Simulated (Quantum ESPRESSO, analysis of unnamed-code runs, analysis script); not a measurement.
Entries from a set of simulations; values are calculated unless marked as measured.

**Where V_O puts its levels in SnO2 (P4_2/mnm) (Quantum ESPRESSO)**

The cell holds 71 atoms: 24 Sn and 47 O. Cell: a = 9.579 Å, b = 9.579 Å, c = 9.675 Å, α = 90.0°, β = 90.0°, γ = 90.0°. It derives from SnO2 (space group P4_2/mnm). Nearest the centre at fractional (0.403, 0.597, 0.500): Sn61 at 2.30 Å, Sn67 at 2.30 Å, Sn25 at 2.32 Å, O44 at 2.49 Å, O35 at 2.84 Å, O29 at 2.84 Å, O28 at 2.84 Å, O34 at 2.84 Å. The cell carries charge +2.

```yaml
method: Quantum ESPRESSO plane-wave DFT, PBEsol, GBRV 1.5 PBEsol potentials; relaxation of all atoms of a defect supercell at fixed charge in a uniform background (and 2 further levels or steps)
program: Quantum ESPRESSO 7.5 and analysis script
settings_of_one_run: k points one point (1/4, 1/4, 1/4), cutoff 544.228 eV, 312 bands, potential files Sn: sn_pbesol_v1.4.uspp.F.UPF, O: o_pbesol_v1.2.uspp.F.UPF, valence Sn: 14.0, O: 6.0 e, potential kinds Sn: us, O: us, strain 0.0035 linear, eps taken at zero strain, pp set GBRV 1.5 PBEsol, ecut scale 0.9, cell from relaxed with Quantum ESPRESSO at this level in an earlier run
cost: 3 runs, 42 min in all on 4 MPI ranks of Arm Neoverse V1, shared host (the runs of this entry)
notes: The cell carries charge +2 in a uniform background. The program’s warnings: SCF correction compared to forces is large. Of the steps between neighbouring charges, (+2/+1) (1.02 eV) and (+1/0) (1.15 eV) lie outside the gap. Where such a step puts a carrier into a host band, it costs more at these k-points than at the band edge (no band-filling term is applied), and its value means little; where the carrier stays bound, the too small gap or a large relaxation puts the step outside. Limits: one k-point off the zone centre stands for the whole zone; PBEsol makes the gap too small and tends to spread out bound carriers; spin–orbit coupling, which can matter with heavy atoms, is left out.
gap_of_the_host: 0.79 eV
formation_energy_at_charge_plus_2_fermi_level_at_the_valence_top_the_exchanged_atoms_from_their_elements: 1.82 eV
```

With Quantum ESPRESSO, V_O has no stable level inside the gap between charges 0 and +2 (the lowest state changes at (+2/+1) 1.02 and (+1/0) 1.15 eV), in a gap of 0.79 eV. The largest correction, 0.395 eV at charge +2, is 0.693 eV from the point charge and -0.298 eV from the shift.

[Logs are printed without paths, hosts, clocks, repeated set-up lines and the standing remarks that a program may print on its own settings, such as how far it seeks lower states.]

[Hosts, paths, dates, database ids (printed as entryN), source tags and the programs' standing remarks are cut or masked in the printed files.]
